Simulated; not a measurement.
# BaLiF3 (Pm-3m): V_F, q = +1, part 2 of 2

Wanted: the geometry of V_F at charge +1 in BaLiF3 (Pm-3m), and the states that it brings. We take a cell of 80 host atoms with 1 F taken out.

Plane-wave PAW DFT, PBEsol; relaxation and single points of a defect supercell at fixed charge in a uniform background.

So far: Starting point; Geometry, PBEsol.

**3. Single point**

Level of this step: plane-wave PAW DFT, PBEsol; single point of a charged defect supercell on the structure relaxed with PBEsol.

Defect states can disperse in a cell of this size, so the energy is taken again at a 2×2×2 shifted mesh, on the relaxed structure. This run also reports how far each state near the gap is spread.

The sampling is now a 2×2×2 shifted mesh.

Input file qp1.point/input.yaml:

```yaml
crystal:
  checkpoint: "../qp1.relax.run"
  host: checkpoint
total_charge: 1
basis:
  ecutwfc: 420
  xc_grid: 2
hamiltonian:
  xc: pbesol
kpoints:
  mp_grid: { grid: [2, 2, 2], shift: [0.5, 0.5, 0.5] }
scf:
  occupations: { method: fermi_dirac, width: 0.01 }
  max_iter: 80
output:
  forces: true
  eigenvalues: true
  charged_corrections:
    epsilon: 2.69
    static_epsilon: 15.66
    defect_position: [0.5, 0.25, 0.75]
  eigenstates: { localisation: true }
  populations: true
  band_densities: [{ bands: [v1, v1] }, { bands: [c1, c1] }]
  write_density: true
  write_potential: true
  volumetric_format: npy
  elf: true
checkpoint:
  read: "../qp1.relax.run"
  write: "../qp1.point.run"
  compress: false
  write_wavefunctions: false
  write_every: 100000
```

Launch:

```sh
dft run input.yaml --threads 4 --pin off --max-ram 7536MiB --backend cpu --events-out ev --progress --plain --runs-dir out
```

Numbers of over 12 decimals in the logs are rounded to 6 here.

The program printed:

```text
[...]
crystal.checkpoint: the structure is that of <dir>, a `relax` run, at its step 5: its result, under pbesol at a charge of 1 e; 79 atoms read, 0 with a starting moment; crystal.structure_sha256 for this input is
[...]
Crystal: 79 atoms, lattice volume = 992.541 Å³
Basis set: ecut = 420 eV, 19579 PW (Γ), exchange–correlation on 150×150×150 points (8 copies of the dense FFT grid, shifted against one another)
Bands: 347, of which v1, the nominal top of the filled ones, is band 268 counted from 1 (267 counted from 0)
Symmetry: 1 space group operations
[...]
k-points: 4 of 8 (time reversal used)
[...]
Stability of the state it starts from, as read at its close in the unpolarized treatment: not read negative (Ritz values of 1 − χ₀K, real part plus size of imaginary part, from 1.1 to 1.4, by its mixing steps under no symmetry)
[...]
iter 1 solved again at ethr=2.67e-7 eV; its pass at ethr=3.10e-3 eV (dr2=1.43e-3 eV) is discarded
SCF iter   1: F=—  HF=-134825.338249 eV  |F-HF|=—  |Δ(HF+E_count)|=         —  Δρ=6.46e-4  dr2=2.57e-3  ethr=2.67e-7  ⟨swp⟩=8.2  Hψ=9941  notcnv=0  defer=2
eigensolver tolerance schedule calibrated: the retry pair's looser diagonalisation under-reported the residual by θ = 0.44 (0.11/decade); [...]
[...]
SCF iter   2: F=—  HF=-134825.337591 eV  |F-HF|=—  |Δ(HF+E_count)|=   6.58e-4  Δρ=2.67e-4  dr2=2.49e-4  ethr=2.67e-7  ⟨swp⟩=2.0  Hψ=2384  notcnv=0  defer=2
[...]
SCF iter   6: F=-134825.338786 eV  HF=-134825.338786 eV  |F-HF|=1.78e-9  |Δ(HF+E_count)|=   1.00e-7  Δρ=1.76e-6  dr2=2.47e-8  ethr=1.57e-11  ⟨swp⟩=14.0  Hψ=10257  notcnv=0
SCF 1 converged in 6 iterations: F = -134825.338786 eV  dr2 = 2.47e-8
[...]
SCF converged after 6 iterations
Free energy (F): -134825.338786 eV
[...]
Internal energy: -134825.338786 eV  (E = F + TS)
E sigma→0 (E₀):  -134825.338786 eV
Fermi energy:    8.269671 eV
[...]
--- Forces (eV/Å), atoms counted from 1 ---
  atom   1  Ba     0.00039575     0.00265998    -0.00227661
  atom   2  Ba    -0.00195064    -0.00604817    -0.00023627
  [... 5 atoms left out ...]
  atom   8  F      0.00672239     0.00519175    -0.00702138
  [... 5 atoms left out ...]
  atom  14  Li    -0.00379721    -0.00188204    -0.00079069
  [... 25 atoms left out ...]
  atom  40  F      0.00605724    -0.00607736     0.00285304
  [... 8 atoms left out ...]
  atom  49  F      0.00742800     0.00831666     0.00267337
  [... 3 atoms left out ...]
  atom  53  Li     0.00433087     0.00054243     0.00022776
  [... 2 atoms left out ...]
  atom  56  F     -0.00723435    -0.00236870    -0.00644459
  atom  57  F     -0.00587096    -0.00362335     0.00607379
  atom  58  F     -0.00868198    -0.00822341    -0.00247432
  atom  59  F     -0.00514283     0.00744865    -0.00310822
  [... 16 atoms left out ...]
  atom  76  F      0.00629028     0.00446327     0.00639611
  [... 3 atoms left out ...]
  max |Σ_I F_I| component: 7.89e-6 eV/Å
--- Charged-cell corrections in eV (Makov–Payne, q = +1.000 e, ε = 2.690 of the electrons, 15.660 with the ions) ---
[...]
E_corr1          = +0.774985  (monopole, q²α_M/2εL)
  F Makov-Payne    = n/a  (the rows are of the electrons' constant alone; dft place-levels tells what screens the charge)
[...]
--- Band table (eV) ---
[...]
[... further k-points left out ...]
--- Löwdin populations: 79 sites ---
  site symbol       q [e]
     0     Ba      8.1533
     1     Ba      8.1515
  [... 5 atoms left out ...]
     7      F      7.7440
  [... 5 atoms left out ...]
    13     Li      2.2891
  [... 25 atoms left out ...]
    39      F      7.7440
  [... 8 atoms left out ...]
    48      F      7.7440
  [... 3 atoms left out ...]
    52     Li      2.2891
  [... 2 atoms left out ...]
    55      F      7.7440
    56      F      7.7440
    57      F      7.7440
    58      F      7.7440
  [... 16 atoms left out ...]
    75      F      7.7440
  [... 3 atoms left out ...]
  spilling = 0.008805 (of n_electrons = 536.000000)
--- Band densities, each state counted as filled ---
  window                                       electrons  max residual (eV)  cut levels
  bands: [v1, v1]                               2.000000             2.2e-9           0
  bands: [c1, c1]                               2.000000             3.7e-4           0
```

The job ended after 76 s (4 threads of Intel Xeon Platinum 8124M at 3.00GHz (Skylake/Cascade Lake), shared host; peak memory 5.6 GiB; 4.6 min of CPU time).

The column dr2 measures how far the density is from self-consistency, as an energy; F and HF (Harris–Foulkes) agree once it is small.

Under PBEsol at a 2×2×2 shifted mesh the largest force component on this structure is 0.01 eV/Å.

From eigenstates.tsv, first k-point; energies on the run's zero. The participation number counts the atoms that a state is spread over, of 79; bands count from 0.

| spin | band | energy (eV) | occupation | participation | largest share on | share |
| --- | --- | --- | --- | --- | --- | --- |
| both | 262 | 4.856 | 2.00 | 40.7 | F75 | 0.04 |
| both | 263 | 4.867 | 2.00 | 43.4 | F6 | 0.04 |
| both | 264 | 4.875 | 2.00 | 37.2 | F36 | 0.05 |
| both | 265 | 4.912 | 2.00 | 36.5 | F46 | 0.05 |
| both | 266 | 4.967 | 2.00 | 39.6 | F25 | 0.05 |
| both | 267 | 4.978 | 2.00 | 45.8 | F6 | 0.03 |
| both | 268 | 11.553 | 0.00 | 25.2 | Ba41 | 0.07 |
| both | 269 | 11.810 | 0.00 | 42.7 | Ba51 | 0.04 |
| both | 270 | 12.053 | 0.00 | 44.4 | Li14 | 0.04 |
| both | 271 | 12.966 | 0.00 | 35.3 | Ba11 | 0.07 |
| both | 272 | 13.014 | 0.00 | 32.4 | Ba12 | 0.08 |

Under PBEsol at the first k-point of a 2×2×2 shifted mesh, the highest filled state is spread over 46 of 79 atoms, and the lowest empty one, 6.58 eV above it, is spread over 25 of 79 atoms.

Valence electrons by atom (Löwdin), nearest atoms first, with the excess over far atoms of the same element, which can also hold differences between inequivalent host sites (the log counts sites from 0):

| atom | distance from the centre (Å) | electrons | excess |
| --- | --- | --- | --- |
| Li14 | 2.12 | 2.289 | -0.016 |
| Li53 | 2.13 | 2.289 | -0.016 |
| F76 | 2.64 | 7.744 | -0.001 |
| F49 | 2.65 | 7.744 | -0.001 |
| F40 | 2.65 | 7.744 | -0.001 |
| F57 | 2.65 | 7.744 | -0.001 |
| F8 | 2.65 | 7.744 | -0.001 |
| F58 | 2.65 | 7.744 | -0.001 |

Smooth density of the highest filled band in the ac plane at fractional y = 0.250, through the centre, with atoms of Ba and F within 0.45 Å of it.

Ten steps, logarithmic in the rise over the least value, from '0' (0.000 Å⁻³) to '9' (0.059 Å⁻³), each cell a mean:
```
8741002686300148852001378510013
3431000245310013542100034420001
0110000001100000111000001110000
0000011000000000000001100000111
3000011100000000000001110000245
6310000000000000000000000000147
6630000001000000000000001100002
2321000111100000000000011110000
0000000000000000000000000000000
0000122100001231000012210000122
4100136630001466310024652001356
8410026973100258741003785200258
8741002687300012552000234200014
4542000245310000121000011100001
0111000011100000000000000000000
0000000000001220000000000000111
2100011000002575210001100000245
8310011000001489741001000000147
7630000001100136973100000100012
2321000001100001443100000100000
0000000000000000011000000000000
0000000000000100000012210000222
4100012210001232000025752001357
8520014652001367320014895200258
```
Columns run along a (11.2 Å), rows up along c (11.2 Å). Atoms in or near the plane, at fractional coordinates: Ba at (0.25, 0.25), F at (0.00, 0.25), F at (0.26, 0.99), F at (0.00, 0.00), Ba at (0.24, 0.75), F at (0.00, 0.75), F at (0.25, 0.50), F at (0.00, 0.50), Ba at (0.75, 0.25), F at (0.50, 0.25), F at (0.75, 0.00), F at (0.51, 0.99), Ba at (0.76, 0.75), F at (0.74, 0.51) and more.

Smooth density of the lowest empty band in the ac plane at fractional y = 0.250, through the centre, with atoms of Ba and F within 0.45 Å of it.

Ten steps, logarithmic in the rise over the least value, from '_' (0.00 × 1e-2 Å⁻³) to '@' (9.00 × 1e-2 Å⁻³), each cell a mean:
```
______________--%%%%--__....++@@%%--__________________________
________..::..::++**::--==++--++**==....::::..________________
......__::====::__::==**######**++--....--==--____....________
..::----::==**++::==**##%%%%@@%%%%##**==::++++::::----::______
--::==++**====++--++##%%@@@@@@@@@@@@%%##++==++--==**++==::----
##**--++##**========%%@@@@@@@@@@@@@@@@@@%%++======**##**--++##
****--==**##++--====**%%@@@@@@@@@@@@@@@@%%##--======****++--++
......::==++==::++**--++##%%%%@@@@@@@@%%%%**--==**==--++==--..
________::::::..--++==..--++**##%%%%%%##**++::::++++--..::::..
__________________::--::....--==++****++==::::..::----..______
____________________......::**%%**::----..**%%**........______
..____________..__________..==%%##--______++%%##++..__________
..______________..________..==##**::________..**##==::________
__________________________..::--==::__________::====::..______
____________________________..::::::..__________..::::....____
________________________________........__....____......______
______....__________..______..::..........__..____......__..::
==::__......________....____::==--..__......______......__..==
----..__......__..__......__..==--..__......________....____..
__..____......__....__........__..____________________________
______....::..____..____..::::....____________________________
______..::----..__________::----::..__________________________
________..--++==..________..==++==::..________________________
..________::++##++::______..--##**--________....____________..
```
Columns run along a (11.2 Å), rows up along c (11.2 Å). Atoms in or near the plane, at fractional coordinates: Ba at (0.25, 0.25), F at (0.00, 0.25), F at (0.26, 0.99), F at (0.00, 0.00), Ba at (0.24, 0.75), F at (0.00, 0.75), F at (0.25, 0.50), F at (0.00, 0.50), Ba at (0.75, 0.25), F at (0.50, 0.25), F at (0.75, 0.00), F at (0.51, 0.99), Ba at (0.76, 0.75), F at (0.74, 0.51) and more.

ELF in the ac plane at fractional y = 0.250, through the centre, with atoms of Ba and F within 0.45 Å of it. It is the smooth field of the valence electrons, not physical close to the nuclei.

Values, 13 rows by 16 columns, each cell a mean:
```
0.73 0.57 0.09 0.55 0.70 0.69 0.16 0.64 0.71 0.61 0.10 0.52 0.73 0.60 0.10 0.55
0.20 0.15 0.41 0.44 0.34 0.39 0.14 0.12 0.40 0.25 0.29 0.48 0.33 0.16 0.11 0.22
0.62 0.22 0.80 0.52 0.68 0.39 0.03 0.01 0.01 0.07 0.72 0.64 0.59 0.48 0.37 0.76
0.71 0.52 0.45 0.54 0.38 0.83 0.18 0.01 0.00 0.02 0.40 0.70 0.28 0.77 0.31 0.63
0.36 0.30 0.07 0.36 0.65 0.59 0.14 0.23 0.10 0.05 0.22 0.31 0.58 0.68 0.22 0.13
0.48 0.09 0.37 0.68 0.45 0.10 0.40 0.75 0.63 0.15 0.57 0.73 0.51 0.11 0.32 0.68
0.69 0.50 0.23 0.71 0.69 0.52 0.20 0.69 0.71 0.51 0.25 0.69 0.74 0.45 0.24 0.72
0.54 0.40 0.11 0.27 0.52 0.45 0.05 0.16 0.42 0.29 0.11 0.24 0.42 0.29 0.04 0.23
0.31 0.10 0.68 0.76 0.56 0.14 0.28 0.58 0.32 0.10 0.70 0.78 0.58 0.14 0.32 0.57
0.68 0.37 0.62 0.41 0.32 0.68 0.31 0.74 0.68 0.37 0.62 0.43 0.33 0.67 0.31 0.73
0.69 0.56 0.15 0.65 0.68 0.84 0.25 0.38 0.70 0.54 0.15 0.63 0.64 0.83 0.24 0.37
0.20 0.09 0.10 0.26 0.30 0.29 0.13 0.24 0.15 0.08 0.20 0.37 0.33 0.29 0.18 0.37
0.69 0.29 0.30 0.76 0.68 0.27 0.35 0.76 0.67 0.22 0.40 0.75 0.68 0.27 0.37 0.75
```
Columns run along a (11.2 Å), rows up along c (11.2 Å). Atoms in or near the plane, at fractional coordinates: Ba at (0.25, 0.25), F at (0.00, 0.25), F at (0.26, 0.99), F at (0.00, 0.00), Ba at (0.24, 0.75), F at (0.00, 0.75), F at (0.25, 0.50), F at (0.00, 0.50), Ba at (0.75, 0.25), F at (0.50, 0.25), F at (0.75, 0.00), F at (0.51, 0.99), Ba at (0.76, 0.75), F at (0.74, 0.51) and more.

From the caveats of place-levels on the PBEsol run of this state at a 2×2×2 shifted mesh, each cut to its opening words:

- charge +1: it parts from the run at its places by a charge that spreads by about 1.6 Å along one vector (1.6 Å or more is wide), by its potential at epsilon 2.69, taken [...]
- charge +1: its alignment with the host at atomic sites is doubtful: the mean over the far sites moves by -0.0655 eV from their farther parts to their nearer, more than [...]
- charge +1: its displacements don't fall off away from the defect: farther atoms stand 0.013 Å off the host's places

**4. What came out**

```yaml
charge: +1
total_moment: none, the run has no spin polarisation
energy_gained_in_the_first_finished_relaxation_of_this_state_as_set_up: 1.25 eV, from the randomly displaced start
largest_displacement_from_the_ideal_sites: 0.16 Å
atoms_nearest_to_the_centre: Li 2.12, Li 2.13, F 2.64, F 2.65, F 2.65, F 2.65, F 2.65, F 2.65, F 2.65, F 2.66 Å
highest_filled_state_at_the_first_k_point: spread over 46 of 79 atoms
lowest_empty_state_at_the_first_k_point: 6.58 eV above it, spread over 25 of 79 atoms
```

In words: At charge +1 the cell relaxes by 1.25 eV from its start (a figure that depends in part on that start) in its first finished relaxation; after the last one (PBEsol) atoms stand up to 0.16 Å from the ideal sites; at the first k-point the highest filled state is spread over 46 of 79 atoms and the lowest empty one lies 6.58 eV above it. place-levels (PBEsol) holds charge +1 at 0 μB, and puts (+1/0) at 5.73 eV above the valence top, with a gap of 6.62 eV. The energy fell by 1.248 eV from the randomly displaced start; against the sites as typed, F58 ends farthest off, by 0.16 Å, once the mean shift is taken out. Against a neutral run at the same places, place-levels reads the difference in charge as wide (1.64 Å where it is widest against the cell, wide from 1.58 Å); the carrier so read can be that of either run. Keep in mind: PBEsol makes the gap too small and tends to spread out bound carriers; spin–orbit coupling, which can matter with heavy atoms, is left out.

[Logs are printed without paths, hosts, clocks, repeated set-up lines and the standing remarks that a program may print on its own settings, such as how far it seeks lower states.]

[Hosts, paths, dates, database ids (printed as entryN), source tags and the programs' standing remarks are cut or masked in the printed files.]

[A defect's name tells the site on which it was built; relaxed atoms can leave that site.]

[For some hosts the program warned that the k-mesh of the response run may be too coarse for force constants and the static dielectric constant; such warnings are not shown here.]
